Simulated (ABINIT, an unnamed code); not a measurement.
# MgS (F-43m): G0W0 with ABINIT, start to end, part 2 of 3

Wanted: ground state, empty states, screening and self-energy for MgS (F-43m).

ABINIT 10.8.3.22 (patched build); LDA and many-body steps on it, plane waves. Known limits of the many-body steps: not at the basis limit; coarse k mesh.

So far. Step 2 (Ground state): The gap is direct, at Γ.

**3. Bands along the symmetry lines**

Level of this step: DFT, LDA, plane waves, norm-conserving pseudopotentials (ABINIT).

The cheap functional maps the bands first; the places of the edges decide which points the dearer methods must see.

run.abi reads:

```
acell 3*1.0 Angstrom
rprim 
  -0.000000000000 2.833120046800 2.833120046800
  2.833120046800 -0.000000000000 2.833120046800
  2.833120046800 2.833120046800 -0.000000000000
ntypat 2
znucl 12 16
natom 2
typat 1 2
xred 
  0.000000000000 0.000000000000 0.000000000000
  0.750000000000 0.750000000000 0.750000000000
pp_dirpath "pseudos"
pseudos "Mg.upf, S.upf"
ecut 38
iscf -2
irdden 1
kptopt 0
nkpt 50
kpt 
  0.00000000 0.00000000 0.00000000
  -0.06250000 -0.06250000 0.00000000
  -0.12500000 -0.12500000 0.00000000
  -0.18750000 -0.18750000 0.00000000
  -0.25000000 -0.25000000 0.00000000
  -0.31250000 -0.31250000 0.00000000
  -0.37500000 -0.37500000 0.00000000
  -0.43750000 -0.43750000 0.00000000
  -0.50000000 -0.50000000 0.00000000
  -0.48437500 -0.48437500 0.03125000
  -0.46875000 -0.46875000 0.06250000
  -0.45312500 -0.45312500 0.09375000
  -0.43750000 -0.43750000 0.12500000
  -0.42187500 -0.42187500 0.15625000
  -0.40625000 -0.40625000 0.18750000
  -0.39062500 -0.39062500 0.21875000
  -0.37500000 -0.37500000 0.25000000
  -0.37500000 0.00000000 0.37500000
  -0.32812500 0.00000000 0.32812500
  -0.28125000 0.00000000 0.28125000
  -0.23437500 0.00000000 0.23437500
  -0.18750000 0.00000000 0.18750000
  -0.14062500 0.00000000 0.14062500
  -0.09375000 0.00000000 0.09375000
  -0.04687500 0.00000000 0.04687500
  0.00000000 0.00000000 0.00000000
  0.00000000 0.00000000 0.06250000
  0.00000000 0.00000000 0.12500000
  0.00000000 0.00000000 0.18750000
  0.00000000 0.00000000 0.25000000
  0.00000000 0.00000000 0.31250000
  0.00000000 0.00000000 0.37500000
  0.00000000 0.00000000 0.43750000
  0.00000000 0.00000000 0.50000000
  -0.06250000 -0.03125000 0.46875000
  -0.12500000 -0.06250000 0.43750000
  -0.18750000 -0.09375000 0.40625000
  -0.25000000 -0.12500000 0.37500000
  -0.31250000 -0.15625000 0.34375000
  -0.37500000 -0.18750000 0.31250000
  -0.43750000 -0.21875000 0.28125000
  -0.50000000 -0.25000000 0.25000000
  -0.50000000 -0.28125000 0.21875000
  -0.50000000 -0.31250000 0.18750000
  -0.50000000 -0.34375000 0.15625000
  -0.50000000 -0.37500000 0.12500000
  -0.50000000 -0.40625000 0.09375000
  -0.50000000 -0.43750000 0.06250000
  -0.50000000 -0.46875000 0.03125000
  -0.50000000 -0.50000000 0.00000000
istwfk *1
nband 15
nbdbuf 2
tolwfr 1e-08
nstep 40
prtwf 0
prtvol 0
indata_prefix "in"
outdata_prefix "out"
tmpdata_prefix "tmp"
```

Started as:

```
> abinit run.abi > log
```

Numbers of over 12 decimals in the logs are rounded to 6 here.

Log:

```text
.Version 10.8.3.22 of ABINIT. v10.8.2 released Aug 2026.

 Symmetries : space group F-4 3 m (#216); Bravais cF (face-center cubic)
[... echo of the input left out ...]
== DATASET  1 ==================================================================
-   mpi_nproc: 1, omp_nthreads: -1 (-1 if OMP is not activated)

--- !DatasetInfo
iteration_state: {dtset: 1, }
dimensions: {natom: 2, nkpt: 50, mband: 15, nsppol: 1, nspinor: 1, nspden: 1, mpw: 3479, }
cutoff_energies: {ecut:  38.0, pawecutdg:  -1.0, }
electrons: {nelect:   1.60000000E+01, charge:   0.00000000E+00, occopt:   1.00000000E+00, tsmear:   1.00000000E-02, }

 Real(R)+Recip(G) space primitive vectors, cartesian coordinates (Bohr,Bohr^-1):
 R(1)=  0.0000000  5.3538210  5.3538210  G(1)= -0.0933912  0.0933912  0.0933912
 R(2)=  5.3538210  0.0000000  5.3538210  G(2)=  0.0933912 -0.0933912  0.0933912
 R(3)=  5.3538210  5.3538210  0.0000000  G(3)=  0.0933912  0.0933912 -0.0933912
 Unit cell volume ucvol=  3.0691741E+02 bohr^3
 Angles (23,13,12)=  6.00000000E+01  6.00000000E+01  6.00000000E+01 degrees

 getcut: wavevector=  0.0000  0.0000  0.0000  ngfft=  45  45  45
         ecut(hartree)=     38.000   => boxcut(ratio)=   2.09419

--- Pseudopotential description ------------------------------------------------
- Mg Generated using ONCVPSP code by D. R. Hamann
- 12.00000  10.00000  180309                  znucl, zion, pspdat
12 -1012 1 -1 1510                            pspcod,pspxc,lmax,lloc,mmax
     nproj     2     2     0
  pspatm : epsatm=    9.23542517
         --- l  ekb(1:nproj) -->
             0    2.239033   -0.828749
             1   -6.545315   -2.523783
 pspatm: atomic psp has been read  and splines computed

- S Generated using ONCVPSP code by D. R. Hamann
- 16.00000   6.00000  180309                  znucl, zion, pspdat
12 -1012 2 -1 1132                            pspcod,pspxc,lmax,lloc,mmax
     nproj     2     2     2
  pspatm : epsatm=    8.64647033
         --- l  ekb(1:nproj) -->
             0    6.829465    0.577472
[...]
pspatm: atomic psp has been read  and splines computed

--------------------------------------------------------------------------------

================================================================================
 prteigrs : about to open file out_EIG
 Non-SCF case, kpt    1 (  0.00000  0.00000  0.00000), residuals and eigenvalues=
  1.64E-09  1.40E-09  2.46E-09  3.05E-09  3.37E-09  1.40E-09  5.36E-09  9.61E-09
  3.02E-09  4.92E-09  4.06E-09  2.36E-09  6.35E-09  3.45E-09  3.82E-04
 -2.6399E+00 -1.4428E+00 -1.4428E+00 -1.4428E+00 -3.6548E-01  4.7946E-02
  4.7946E-02  4.7946E-02  1.6427E-01  3.3226E-01  3.3226E-01  3.3226E-01
[...]
Non-SCF case, kpt    2 ( -0.06250 -0.06250  0.00000), residuals and eigenvalues=
  1.96E-09  1.64E-09  7.52E-09  1.17E-09  8.09E-09  4.84E-09  2.46E-09  6.42E-09
[...]
2.52E-09  7.07E-09  1.21E-09  2.32E-09  9.66E-09  1.82E-09  1.32E-09  3.39E-09
  4.34E-09  4.09E-09  2.45E-09  3.46E-09  4.53E-09  7.14E-09  3.20E-06
[...]
Non-SCF case, kpt   49 ( -0.50000 -0.46875  0.03125), residuals and eigenvalues=
[...]
Non-SCF case, kpt   50 ( -0.50000 -0.50000  0.00000), residuals and eigenvalues=
[...]
-2.6399E+00 -1.4429E+00 -1.4429E+00 -1.4429E+00 -3.3149E-01 -5.7902E-02
  9.1987E-03  9.1987E-03  1.8259E-01  2.4722E-01  4.4677E-01  4.8902E-01
[...]
--- !ResultsGS
iteration_state: {dtset: 1, }
comment   : Summary of ground state results
lattice_vectors:
- [ -0.0000000,   5.3538210,   5.3538210, ]
- [  5.3538210,  -0.0000000,   5.3538210, ]
- [  5.3538210,   5.3538210,  -0.0000000, ]
lattice_lengths: [   7.57145,    7.57145,    7.57145, ]
lattice_angles: [ 60.000,  60.000,  60.000, ] # degrees, (23, 13, 12)
lattice_volume:   3.0691741E+02
convergence: {deltae:  0.000E+00, res2:  0.000E+00, residm:  9.958E-09, diffor:  0.000E+00, }
etotal    :  -7.04424716E+01
entropy   :   0.00000000E+00
fermie    :   4.79460379E-02
cartesian_stress_tensor: null
pressure_GPa: null
xred      :
- [  0.0000E+00,   0.0000E+00,   0.0000E+00, Mg]
- [  7.5000E-01,   7.5000E-01,   7.5000E-01,  S]
cartesian_forces: null
force_length_stats: {min: null, max: null, mean: null, }

 Integrated electronic density in atomic spheres:
 ------------------------------------------------
 Atom  Sphere_radius  Integrated_density
[...]
================================================================================

 ----iterations are completed or convergence reached----

 Mean square residual over all n,k,spin=   46.979E-10; max=  99.583E-10
 reduced coordinates (array xred) for    2 atoms
       0.000000000000      0.000000000000      0.000000000000
       0.750000000000      0.750000000000      0.750000000000

 cartesian coordinates (angstrom) at end:
    1      0.000000     0.000000     0.000000
    2      4.249680     4.249680     4.249680
 length scales=  1.889726125908  1.889726125908  1.889726125908 bohr
              =  1.000000000000  1.000000000000  1.000000000000 angstroms
 prteigrs : about to open file out_EIG
 Eigenvalues (hartree) for nkpt=  50  k points:
 kpt#   1, nband= 15, wtk=  1.00000, kpt=  0.0000  0.0000  0.0000 (reduced coord)
[...]
kpt#   2, nband= 15, wtk=  1.00000, kpt= -0.0625 -0.0625  0.0000 (reduced coord)
[...]
kpt#   3, nband= 15, wtk=  1.00000, kpt= -0.1250 -0.1250  0.0000 (reduced coord)
[...]
kpt#  49, nband= 15, wtk=  1.00000, kpt= -0.5000 -0.4687  0.0313 (reduced coord)
  -2.63991   -1.44293   -1.44288   -1.44288   -0.33148   -0.05747    0.00830    0.00871
   0.18435    0.24899    0.44378    0.48010    0.48938    0.54908    0.55543
 kpt#  50, nband= 15, wtk=  1.00000, kpt= -0.5000 -0.5000  0.0000 (reduced coord)
  -2.63991   -1.44292   -1.44287   -1.44287   -0.33149   -0.05790    0.00920    0.00920
   0.18259    0.24722    0.44677    0.48902    0.48902    0.54998    0.55297

== END DATASET(S) ==============================================================
================================================================================

 -outvars: echo values of variables after computation  --------
            nband          15
             nkpt          50
          spgroup         216
 [... the other variables as echoed above ...]

 Calculation completed.
```

Numbers from this step:

| Property | Result |
| --- | --- |
| gap | 3.165 eV |
| k of the valence top | 0, 0, 0 |
| k of the conduction bottom | 0, 0, 0 |
| least direct gap | 3.165 eV |

The gap is 3.165 eV, as in the run before at this level.

The electronic bands at the labelled points (eV, zero at the top of the highest filled band; v1 is the highest filled band, c1 the lowest empty one):

```tsv
point	v4	v3	v2	v1	c1	c2	c3	c4
Γ	-11.25	0.00	0.00	0.00	3.17	7.74	7.74	7.74
halfway	-10.82	-1.80	-0.58	-0.58	4.93	6.29	8.20	9.26
X	-10.33	-2.88	-1.05	-1.05	3.66	5.42	10.85	12.00
halfway	-10.32	-2.79	-1.37	-1.00	3.99	5.81	10.31	11.13
U	-10.34	-2.55	-1.92	-0.83	4.62	6.77	9.33	9.96
jump to K	-10.34	-2.55	-1.92	-0.83	4.62	6.77	9.33	9.96
halfway	-10.79	-2.08	-0.88	-0.16	5.58	7.05	7.54	8.36
Γ	-11.25	0.00	0.00	0.00	3.17	7.74	7.74	7.74
halfway	-10.93	-1.91	-0.18	-0.18	4.71	7.56	7.96	7.96
L	-10.55	-3.20	-0.33	-0.33	4.85	7.45	7.45	8.36
halfway	-10.44	-2.85	-1.33	-0.66	5.85	6.26	8.51	8.67
W	-10.32	-2.36	-1.88	-1.36	5.35	7.70	7.98	8.30
halfway	-10.32	-2.70	-1.39	-1.22	4.35	6.14	9.79	9.94
X	-10.33	-2.88	-1.05	-1.05	3.66	5.42	10.85	12.00
```

The electronic bands as a text plot (rows in eV, shown from -8.0 to 8.6 only):

```
    8.3 |  +++++           ++++++++++      ++  +++++ +++++++
    7.6 |++                   +++++++++++++++++++++++    +++
    6.9 |  +++            +++++++++               +++  ++   +
    6.2 |     ++++      ++    ++                     ++      +
    5.5 |         ++++++    ++  +                   ++++++++  +++
    4.8 |    +++++        ++     ++         ++++++++        +
    4.1 |  ++     +    +++         ++    +++                 +++
    3.4 |++        ++++              ++++                       +
    2.7 |
    2.1 |
    1.4 |
    0.7 |
    0.0 |****                 **********************
   -0.7 |  *******************  *****    **       *******
   -1.4 |    *        ***   **** **        *          ** ********
   -2.1 |     ****       ***  ***           ***         ****
   -2.8 |         ************                 **   *****   *****
   -3.5 |                                        ***
   -4.2 |
   -4.9 |
   -5.6 |
   -6.3 |
   -7.0 |
   -7.7 |
         Γ           X  U|K            Γ         L        W     X
```

**4. Empty states on the mesh, 4×4×4 mesh, 34 bands**

The sums over transitions need many empty states on a uniform mesh; this step solves for them.

run.abi reads:

```
acell 3*1.0 Angstrom
rprim 
  -0.000000000000 2.833120046800 2.833120046800
  2.833120046800 -0.000000000000 2.833120046800
  2.833120046800 2.833120046800 -0.000000000000
ntypat 2
znucl 12 16
natom 2
typat 1 2
xred 
  0.000000000000 0.000000000000 0.000000000000
  0.750000000000 0.750000000000 0.750000000000
pp_dirpath "pseudos"
pseudos "Mg.upf, S.upf"
ecut 38
ngkpt 4 4 4
nshiftk 1
shiftk 0 0 0
kptopt 1
chksymbreak 0
iscf -2
irdden 1
istwfk *1
nband 34
nbdbuf 4
tolwfr 1e-09
nstep 60
prtvol 0
indata_prefix "in"
outdata_prefix "out"
tmpdata_prefix "tmp"
```

Started as:

```
> abinit run.abi > log
```

Log:

```text
.Version 10.8.3.22 of ABINIT. v10.8.2 released Aug 2026.

 Symmetries : space group F-4 3 m (#216); Bravais cF (face-center cubic)
[... echo of the input left out ...]
== DATASET  1 ==================================================================
-   mpi_nproc: 1, omp_nthreads: -1 (-1 if OMP is not activated)

--- !DatasetInfo
iteration_state: {dtset: 1, }
dimensions: {natom: 2, nkpt: 8, mband: 34, nsppol: 1, nspinor: 1, nspden: 1, mpw: 3479, }
cutoff_energies: {ecut:  38.0, pawecutdg:  -1.0, }
electrons: {nelect:   1.60000000E+01, charge:   0.00000000E+00, occopt:   1.00000000E+00, tsmear:   1.00000000E-02, }

 Real(R)+Recip(G) space primitive vectors, cartesian coordinates (Bohr,Bohr^-1):
 R(1)=  0.0000000  5.3538210  5.3538210  G(1)= -0.0933912  0.0933912  0.0933912
 R(2)=  5.3538210  0.0000000  5.3538210  G(2)=  0.0933912 -0.0933912  0.0933912
 R(3)=  5.3538210  5.3538210  0.0000000  G(3)=  0.0933912  0.0933912 -0.0933912
 Unit cell volume ucvol=  3.0691741E+02 bohr^3
 Angles (23,13,12)=  6.00000000E+01  6.00000000E+01  6.00000000E+01 degrees

 getcut: wavevector=  0.0000  0.0000  0.0000  ngfft=  45  45  45
         ecut(hartree)=     38.000   => boxcut(ratio)=   2.09419

--- Pseudopotential description ------------------------------------------------
- Mg Generated using ONCVPSP code by D. R. Hamann
- 12.00000  10.00000  180309                  znucl, zion, pspdat
12 -1012 1 -1 1510                            pspcod,pspxc,lmax,lloc,mmax
     nproj     2     2     0
  pspatm : epsatm=    9.23542517
         --- l  ekb(1:nproj) -->
             0    2.239033   -0.828749
             1   -6.545315   -2.523783
 pspatm: atomic psp has been read  and splines computed

- S Generated using ONCVPSP code by D. R. Hamann
- 16.00000   6.00000  180309                  znucl, zion, pspdat
12 -1012 2 -1 1132                            pspcod,pspxc,lmax,lloc,mmax
     nproj     2     2     2
  pspatm : epsatm=    8.64647033
         --- l  ekb(1:nproj) -->
             0    6.829465    0.577472
[...]
pspatm: atomic psp has been read  and splines computed

--------------------------------------------------------------------------------

================================================================================
 prteigrs : about to open file out_EIG
 Non-SCF case, kpt    1 (  0.00000  0.00000  0.00000), residuals and eigenvalues=
  6.40E-10  1.10E-10  1.47E-10  3.87E-10  3.32E-10  5.17E-11  1.70E-10  8.71E-10
  2.51E-10  2.41E-10  3.86E-10  7.88E-10  2.38E-10  6.04E-10  4.08E-10  1.39E-10
  2.52E-10  3.94E-10  8.01E-10  1.82E-10  2.23E-10  6.78E-10  3.85E-10  8.16E-10
[...]
3.92E-05  2.76E-04
 -2.6399E+00 -1.4428E+00 -1.4428E+00 -1.4428E+00 -3.6548E-01  4.7946E-02
  4.7946E-02  4.7946E-02  1.6427E-01  3.3226E-01  3.3226E-01  3.3226E-01
  4.4110E-01  4.4110E-01  5.3836E-01  5.5032E-01  5.5032E-01  5.5032E-01
  6.7554E-01  9.2691E-01  9.2691E-01  9.2691E-01  9.7936E-01  9.7936E-01
  9.7936E-01  9.8531E-01  9.8531E-01  1.1821E+00  1.1821E+00  1.1821E+00
  1.3589E+00  1.3590E+00  1.3590E+00  1.4089E+00
 prteigrs : prtvol=0 or 1, do not print more k-points.

--- !ResultsGS
iteration_state: {dtset: 1, }
comment   : Summary of ground state results
lattice_vectors:
- [ -0.0000000,   5.3538210,   5.3538210, ]
- [  5.3538210,  -0.0000000,   5.3538210, ]
- [  5.3538210,   5.3538210,  -0.0000000, ]
lattice_lengths: [   7.57145,    7.57145,    7.57145, ]
lattice_angles: [ 60.000,  60.000,  60.000, ] # degrees, (23, 13, 12)
lattice_volume:   3.0691741E+02
convergence: {deltae:  0.000E+00, res2:  0.000E+00, residm:  9.986E-10, diffor:  0.000E+00, }
etotal    :  -7.04424716E+01
entropy   :   0.00000000E+00
fermie    :   4.79460379E-02
cartesian_stress_tensor: null
pressure_GPa: null
xred      :
- [  0.0000E+00,   0.0000E+00,   0.0000E+00, Mg]
- [  7.5000E-01,   7.5000E-01,   7.5000E-01,  S]
cartesian_forces: null
force_length_stats: {min: null, max: null, mean: null, }

 Integrated electronic density in atomic spheres:
 ------------------------------------------------
 Atom  Sphere_radius  Integrated_density
[...]
================================================================================

 ----iterations are completed or convergence reached----

 Mean square residual over all n,k,spin=   40.848E-11; max=  99.857E-11
 reduced coordinates (array xred) for    2 atoms
       0.000000000000      0.000000000000      0.000000000000
       0.750000000000      0.750000000000      0.750000000000

 cartesian coordinates (angstrom) at end:
    1      0.000000     0.000000     0.000000
    2      4.249680     4.249680     4.249680
 length scales=  1.889726125908  1.889726125908  1.889726125908 bohr
              =  1.000000000000  1.000000000000  1.000000000000 angstroms
 prteigrs : about to open file out_EIG
 Eigenvalues (hartree) for nkpt=   8  k points:
 kpt#   1, nband= 34, wtk=  0.01563, kpt=  0.0000  0.0000  0.0000 (reduced coord)
[...]
0.55032    0.55032    0.67554    0.92691    0.92691    0.92691    0.97936    0.97936
   0.97936    0.98531    0.98531    1.18207    1.18207    1.18207    1.35895    1.35899
   1.35901    1.40893
 prteigrs : prtvol=0 or 1, do not print more k-points.

== END DATASET(S) ==============================================================
================================================================================

 -outvars: echo values of variables after computation  --------
            nband          34
             nkpt           8
          spgroup         216
 [... the other variables as echoed above ...]

 Calculation completed.
```

Numbers from this step:

| Item | Value |
| --- | --- |
| gap | 3.165 eV |
| k of the valence top | 0, 0, 0 |
| k of the conduction bottom | 0, 0, 0 |
| least direct gap | 3.165 eV |
| k points computed | 8 |
| lowest point of the top converged band, above the valence top | 29.16 eV |

On this mesh the gap is 3.165 eV.

**5. Screening, 4×4×4 mesh, 30 bands, screening to 98 eV**

The RPA dielectric matrix is built and inverted for each q.

This step: RPA screening on LDA, plane waves, norm-conserving pseudopotentials.

Edit run.abi of step 4 so:

```diff
@@ -20,10 +20,11 @@
 chksymbreak 0
-iscf -2
-irdden 1
 istwfk *1
-nband 34
-nbdbuf 4
-tolwfr 1e-09
-nstep 60
-prtvol 0
+occopt 1
+irdwfk 1
+optdriver 3
+nband 30
+ecuteps 3.6
+inclvkb 2
+awtr 1
+symchi 1
 indata_prefix "in"
```

Started as:

```
> abinit run.abi > log
```

Log:

```text
.Version 10.8.3.22 of ABINIT. v10.8.2 released Aug 2026.

 Symmetries : space group F-4 3 m (#216); Bravais cF (face-center cubic)
[... echo of the input left out ...]
== DATASET  1 ==================================================================
-   mpi_nproc: 1, omp_nthreads: -1 (-1 if OMP is not activated)

--- !DatasetInfo
iteration_state: {dtset: 1, }
dimensions: {natom: 2, nkpt: 8, mband: 30, nsppol: 1, nspinor: 1, nspden: 1, mpw: 3479, }
cutoff_energies: {ecut:  38.0, pawecutdg:  -1.0, }
electrons: {nelect:   1.60000000E+01, charge:   0.00000000E+00, occopt:   1.00000000E+00, tsmear:   1.00000000E-02, }

 SCREENING: Calculation of the susceptibility and dielectric matrices

 Based on a program developped by R.W. Godby, V. Olevano, G. Onida, and L. Reining.
 Incorporated in ABINIT by V. Olevano, G.-M. Rignanese, and M. Torrent.
.Using double precision arithmetic ; gwpc =  8

[... cell and pseudopotentials left out ...]
--------------------------------------------------------------------------------

 ==== K-mesh for the wavefunctions ====
 Number of points in the irreducible wedge :     8
[... list of points left out ...]
 Together with 24 symmetry operations and time-reversal symmetry
 yields    64 points in the full Brillouin Zone.

 ==== Q-mesh for the screening function ====
 Number of points in the irreducible wedge :     8
[... list of points left out ...]
 Together with 24 symmetry operations and time-reversal symmetry
 yields    64 points in the full Brillouin Zone.

 setmesh: FFT mesh size selected  =    27x   27x   27
          total number of points  =        19683

 vcoul_init : cutoff-mode = AUXILIARY_FUNCTION
 q-points for optical limit:   1
     1)      0.000010    0.000020    0.000030

- screening: taking advantage of time-reversal symmetry
- Maximum band index for partially occupied states nbvw = 8
- Remaining bands to be divided among processors   nbcw = 22
- Number of bands treated by each node ~22

 Number of electrons calculated from density =   16.0000; Expected =   16.0000
 average of density, n =  0.052131
 r_s =    1.6606
 omega_plasma =   22.0244 [eV]

 calculating chi0 at frequencies [eV] :
  1    0.000000E+00    0.000000E+00
  2    0.000000E+00    2.202444E+01

--------------------------------------------------------------------------------
  q-point number  1        q = ( 0.000000, 0.000000, 0.000000) [r.l.u.]
--------------------------------------------------------------------------------
[... chi0 elements left out ...]
 For q-point:  0.000010 0.000020 0.000030
  dielectric constant =   4.3604
  dielectric constant without local fields =   5.1411

  Average fulfillment of the sum rule on Im[epsilon] for q-point    1 :     31.43  [%]
[... wings left out ...]
  q-point number  2        q = ( 0.250000, 0.000000, 0.000000) [r.l.u.]
--------------------------------------------------------------------------------
[... chi0 elements left out ...]
  Average fulfillment of the sum rule on Im[epsilon] for q-point    2 :     45.54  [%]

 [... 6 further q-points ...]
```

Numbers from this step:

| Quantity | Value |
| --- | --- |
| ε∞ with local fields, on this mesh, along the program's q direction | 4.360 |
| the same without local fields | 5.141 |
| plasma frequency | 22.02 eV |
| plane waves in the screening matrix | 113 |

Local fields lower ε∞ by 15 %. On a Γ-centred mesh this coarse the value itself is usually too large, while a short band sum pulls it down.

(Continued in part 3 of 3.)

[Paths, hosts, dates, memory and timing lines, banners, echoed tables and standing remarks are left out of the program output.]

[Logs are printed without paths, hosts, clocks, repeated set-up lines and the standing remarks that a program may print on its own settings, such as how far it seeks lower states.]

[Runs of the session that timed out or met a known fault of the program may be left out.]

[Hosts, paths, dates, database ids (printed as entryN), source tags and the programs' standing remarks are cut or masked in the printed files.]

[G0W0 gaps are taken among the corrected bands and points alone; a level outside them can change the order at an edge.]

[Where the unnamed code stands beside ABINIT at settings called matched, ABINIT's density can come from a denser mesh and the files from another edition; pairs whose starting gaps differed by over 0.03 eV were left out, so agreement reads better than it is.]
